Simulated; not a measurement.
# Al3Os2: unfolded bands, part 3 of 3

Aim: the bands of Al3Os2 unfolded onto the small cell's zone, to see what the superstructure does to them.

DFT, LDA, plane-wave PAW, default files, scalar-relativistic (the session's first sound run).

So far. Step 2 (Unfolding onto the small cell): At this lattice the functional leaves a pressure of -5.1 GPa, which narrows the bands against the functional's own equilibrium. At the Fermi level the DOS is 1.63 states/eV a cell, and on the broadened curves Os 5d holds 58 % of the total there.

### 4. Other settings

This step: DFT, LDA, plane-wave PAW, default files, with spin-orbit coupling; changed: scf.mixing.algorithm = "broyden", scf.mixing.beta = 0.7, scf.occupations.method = "gaussian", scf.occupations.width = 0.025, hamiltonian.pseudopotentials = {"kind": "paw_fr"}, magnetization = {"noncollinear": true, "spin_orbit": true}.

Some settings are changed to see whether the read-outs move.

The input, input.yaml:

```yaml
crystal:
  lattice:
    - [-1.5542375783, 1.5542375783, 7.0704473662]
    - [1.5542375783, -1.5542375783, 7.0704473662]
    - [1.5542375783, 1.5542375783, -7.0704473662]
  atoms:
    - { symbol: Os, position: [0.6073571, 0.6073571, 0.0] }
    - { symbol: Os, position: [0.3926429, 0.3926429, 0.0] }
    - { symbol: Al, position: [0.80423103, 0.80423103, 0.0] }
    - { symbol: Al, position: [0.19576897, 0.19576897, 0.0] }
    - { symbol: Al, position: [0.0, 0.0, 0.0] }
kpoints:
  mp_grid: { grid: [16, 16, 16] }
scf:
  occupations: { method: gaussian, width: 0.025 }
  n_extra_bands: 10
  mixing: { algorithm: broyden, beta: 0.7 }
hamiltonian:
  xc: lda
  pseudopotentials: { kind: paw_fr }
output:
  forces: true
  stress: true
  eigenstates:
    kpoints:
      - [0.0, 0.0, 0.0]
      - [0.1288735, -0.1288735, 0.1288735]
      - [0.257747, -0.257747, 0.257747]
      - [0.3866205, -0.3866205, 0.3866205]
      - [-0.484506, 0.484506, -0.484506]
      - [0.3866205, -0.3866205, -0.484506]
      # [... 12 more points ...]
      - [-0.320247, -0.093488, 0.22236175]
      - [-0.413735, -0.413735, -0.0707705]
    e_range: [-9.0, 4.0]
    unfold: { supercell_matrix: [[3, 2, 0], [2, 3, 0], [-2, -2, 1]] }
magnetization:
  noncollinear: true
  spin_orbit: true
```

The run is started by

```
dft run input.yaml --threads 4 --pin off --max-ram 10240MiB --backend cpu --events-out ev --progress --plain --runs-dir out
```

Numbers of over 12 decimals in the logs are rounded to 6 here.

What it wrote:

```text
[...]
Crystal: 5 atoms, lattice volume = 68.319 Å³
Basis set: ecut = 420 eV, 1363 PW (Γ), FFT grids on a1+a3, a2+a3, a3
Bands: 51, of which v1, the nominal top of the filled ones, is band 41 counted from 1 (40 counted from 0)
Symmetry: 16 space group operations + 16 with time reversal
[...]
k-points: 349 of 4096
Projection manifold: j_resolved (fully-relativistic pseudo-atomic orbitals)
[...]
SCF iter   1: F=—  HF=-23835.020365 eV  |F-HF|=—  |Δ(HF+E_count)|=         —  Δρ=5.33e-2  dr2=3.06e0  dr2_m=0.00e0 (ungated)  ethr=3.10e-3  |M|=0.00e0 ∫|m|=0.00e0 μB  |m|>n=0.0e0 m-floor=0.0e0 τ_xc=0.0e0  β_m=0.70  ⟨swp⟩=6.5  Hψ=80524  notcnv=0  defer=64
[...]
SCF iter   8: F=-23834.182855 eV  HF=-23834.182855 eV  |F-HF|=4.17e-9  |Δ(HF+E_count)|=   3.17e-8  Δρ=5.05e-6  dr2=8.65e-9  dr2_m=0.00e0 (ungated)  ethr=2.44e-10  |M|=0.00e0 ∫|m|=0.00e0 μB  |m|>n=0.0e0 m-floor=0.0e0 τ_xc=0.0e0  ⟨swp⟩=11.4  Hψ=74085  notcnv=0
SCF 1 converged in 8 iterations: F = -23834.182855 eV  dr2 = 8.65e-9
[...]
SCF converged after 8 iterations
Stability not checked: this state was not tested for a lower state beside it, because the mixer in use, unlike msr1, does not test its closes by its own steps (another_mixer; see scf.mixing.algorithm and scf.lower_state_search)
Magnetization: |M| = 0.0000 μB,  M = (+0.0000, +0.0000, +0.0000) μB
Absolute magnetization: 0.0000 μB (∫|m|)
  site 0: m = (+0.0000, +0.0000, +0.0000) μB, |m| = 0.0000 μB  (R = 1.04 Å)
  site 1: m = (+0.0000, +0.0000, +0.0000) μB, |m| = 0.0000 μB  (R = 1.04 Å)
  site 2: m = (+0.0000, +0.0000, +0.0000) μB, |m| = 0.0000 μB  (R = 1.04 Å)
  site 3: m = (+0.0000, +0.0000, +0.0000) μB, |m| = 0.0000 μB  (R = 1.04 Å)
  site 4: m = (+0.0000, +0.0000, +0.0000) μB, |m| = 0.0000 μB  (R = 1.10 Å)
Free energy (F): -23834.182855 eV
[...]
Internal energy: -23834.182157 eV  (E = F + TS)
E sigma→0 (E₀):  -23834.182506 eV
Entropy (-TS):   -0.000697 eV (-0.139 meV/atom)
Fermi energy:    15.489362 eV
[...]
--- Forces (eV/Å), atoms counted from 1 ---
  atom   1  Os     0.00000000    -0.00000000    -0.13101140
  atom   2  Os     0.00000000    -0.00000000     0.13101140
  atom   3  Al    -0.00000000    -0.00000000    -0.03620199
  atom   4  Al     0.00000000    -0.00000000     0.03620199
  atom   5  Al    -0.00000000     0.00000000     0.00000000
  max |Σ_I F_I| component: 8.24e-18 eV/Å
--- Stress (GPa, compression-positive) ---
       -5.353022      -0.000000      -0.000000
       -0.000000      -5.353022      -0.000000
        0.000000       0.000000      -4.557968
  P = ⅓ Tr σ = -5.0880 GPa (-50.880 kbar)
--- Band table (eV; the first three rows and the last of 349) ---
  k-point 0: bands = [... 37 lower, 14.7327, 15.5543, 15.5543, 15.7037, 15.7037, 18.7165, 18.7165, 20.4868, ... 6 higher]
  k-point 1: bands = [... 37 lower, 14.6151, 15.3079, 15.3079, 15.4965, 15.4965, 18.9553, 18.9553, 20.1343, ... 6 higher]
  k-point 2: bands = [... 37 lower, 14.4018, 14.6873, 14.6873, 14.9882, 14.9882, 19.3977, 19.3977, 19.5038, ... 6 higher]
  k-point 348: bands = [... 37 lower, 15.1328, 15.6657, 15.6657, 15.7265, 15.7265, 18.1328, 18.1328, 19.0754, ... 6 higher]
```

Wall time 54 s (4 threads of Intel Xeon Platinum 8488C (Sapphire Rapids), shared host); peak memory 2.1 GiB; 3.5 min of CPU time.

This step gave:

```
free energy             : -23834.1829 eV
energy at zero smearing : -23834.1825 eV
smearing term TS        : 6.97e-4 eV
pressure                : -5.088 GPa
```

A(k,E), total over k along the path and E. Zero: Fermi level.

Ten even steps from '0' (0.00 eV⁻¹) to '9' (3.07 eV⁻¹), each cell a mean:
```
000014003120022202031013
020013000510000110001120
003500401300001140000421
001100033000000050000533
000000002000000020000222
200020010000200232002300
412232001100410213013111
420225201104461202152021
340501220214335103240000
024110120332002202411010
014032223330013312523133
003403376010000100300026
010101933011012112730123
220776101111210210277101
000122211200001146002441
000000030000000132000300
000000000000000410000110
003000011000000110000111
002000014600000000000014
004000000100002000000000
000000000000005000000000
000000000010001000000000
```
Columns: k along the path (Å⁻¹) from 0 to 9.68 (not evenly spaced); rows upwards: E (eV) from -8.7 to 3.36.

Peaks of A(k,E) at the labelled points: for each region the eleven nearest the zero at most, each over 6 % of that point's highest, and the highest may be left out; weight and spread sum the levels within three half widths or 0.3 eV, so near peaks share levels. Peaks of the spectral function:

| point | weight on | E (eV) | A (1/eV) | weight near the peak | rms spread of levels (eV) |
| --- | --- | --- | --- | --- | --- |
| Γ | total | -4.12 | 1.283 | 0.588 | 0.108 |
| Γ | total | -3.92 | 1.352 | 0.614 | 0.129 |
| Γ | total | -1.9 | 0.389 | 0.085 | 0 |
| Γ | total | -1.04 | 2.682 | 1.398 | 0.174 |
| Γ | total | -0.76 | 2.822 | 1.252 | 0.143 |
| Γ | total | 0.06 | 4.375 | 1.112 | 0.022 |
| H | total | -4.46 | 2.417 | 0.562 | 0 |
| H | total | -4.02 | 5.624 | 1.406 | 0 |
| H | total | -2.22 | 2.921 | 0.725 | 0 |
| H | total | -1.88 | 0.811 | 0.153 | 0 |
| H | total | -1.56 | 0.428 | 0.081 | 0 |
| H | total | -0.48 | 2.395 | 0.873 | 0.058 |
| H | total | -0.4 | 2.385 | 0.873 | 0.058 |
| H | total | 0.2 | 1.765 | 0.446 | 0.018 |
| H | total | 2.66 | 1.121 | 0.27 | 0 |
| N | total | -4.46 | 1.014 | 0.277 | 0.068 |
| N | total | -3.7 | 3.245 | 0.806 | 0 |
| N | total | -2.78 | 5.942 | 1.485 | 0 |
| N | total | -2.46 | 1.435 | 0.444 | 0.14 |
| N | total | -2.18 | 0.949 | 0.444 | 0.14 |
| N | total | -0.84 | 1.068 | 0.261 | 0 |
| N | total | -0.02 | 1.144 | 0.278 | 0 |
| N | total | 0.76 | 2.279 | 0.558 | 0 |
| N | total | 1.48 | 1.971 | 0.515 | 0.062 |
| N | total | 1.78 | 2.14 | 0.56 | 0.045 |
| N | total | 3.26 | 2.586 | 0.645 | 0 |
| P | total | -3.24 | 0.786 | 0.181 | 0 |
| P | total | -2.32 | 0.951 | 0.229 | 0 |
| P | total | -1.86 | 0.567 | 0.13 | 0 |
| P | total | -1.16 | 0.435 | 0.101 | 0 |
| P | total | 0.14 | 3.449 | 0.857 | 0 |
| P | total | 1.02 | 2.243 | 0.526 | 0 |
| P | total | 1.38 | 1.704 | 0.869 | 0.141 |
| P | total | 1.68 | 2.699 | 0.908 | 0.064 |
| P | total | 1.76 | 2.327 | 0.908 | 0.064 |
| P | total | 2.24 | 2.694 | 0.654 | 0 |
| P | total | 3.28 | 0.563 | 0.133 | 0 |

Levels are drawn here with a half width of 0.08 eV, so heights of A(k,E) don't compare between steps with other widths.

### 5. What came out

```yaml
least_gap_of_the_main_run_on_its_meshes_and_path: under 0.05 eV or none
weight_of_the_stored_levels_near_the_edges_6_ev_each_way_at_most_held_by_levels_of_under_half_a_state: 82 %, in 12.0 levels a point
strongest_listed_peak_within_13_ev_of_the_zero_at_1486p7_ev: 1.8 eV binding, mostly Os 5d
strongest_listed_peak_within_13_ev_of_the_zero_at_21p2_ev: 1.8 eV binding, mostly Os 5d
os_5d_centre_of_the_filled_part: -2.55 eV (7.4 states an atom)
```

**Reading.** In Al3Os2, 2 % of the unfolded weight of the stored levels near the edges (6 eV each way at most) lies in levels of weight 0.8 or more, which follow one band of the small cell, and 82 % in levels under 0.5; close or degenerate levels can share a band's weight without a visible splitting, and the cell has no clear gap on its mesh. At 21.2 eV the valence spectrum has its highest listed peaks within 10.8 eV at 1.8 eV (Os 5d), 3.5 eV (Os 5d) and 3.8 eV (Os 5d). At 1486.7 eV the valence spectrum has its highest listed peaks within 12.2 eV at 1.8 eV (Os 5d), 3.5 eV (Os 5d) and 3.8 eV (Os 5d). The shell named is the one with most of the intensity, cross sections included, not always the one with most states there. The structure comes from a computed Materials Project entry, not from a measurement. The small cell is a construct: the lattice that results if the sites told apart by the superstructure are taken as alike. No such crystal need exist. Point labels of the unfolded spectra are those of the small cell's ideal zone; band tables of other cells use their own zones, and a strained cell shifts the points a little. In an ordered cell, fractional weights come from the new period, which folds the small cell's bands onto each other and mixes them.

[Logs are printed without paths, hosts, clocks, repeated set-up lines and the standing remarks that a program may print on its own settings, such as how far it seeks lower states.]

[Hosts, paths, dates, database ids (printed as entryN), source tags and the programs' standing remarks are cut or masked in the printed files.]

[Maps of the electrostatic potential energy from the program leave out the sawtooth potential of an applied field or a dipole correction, so their vacuum need not be flat; work functions include it.]
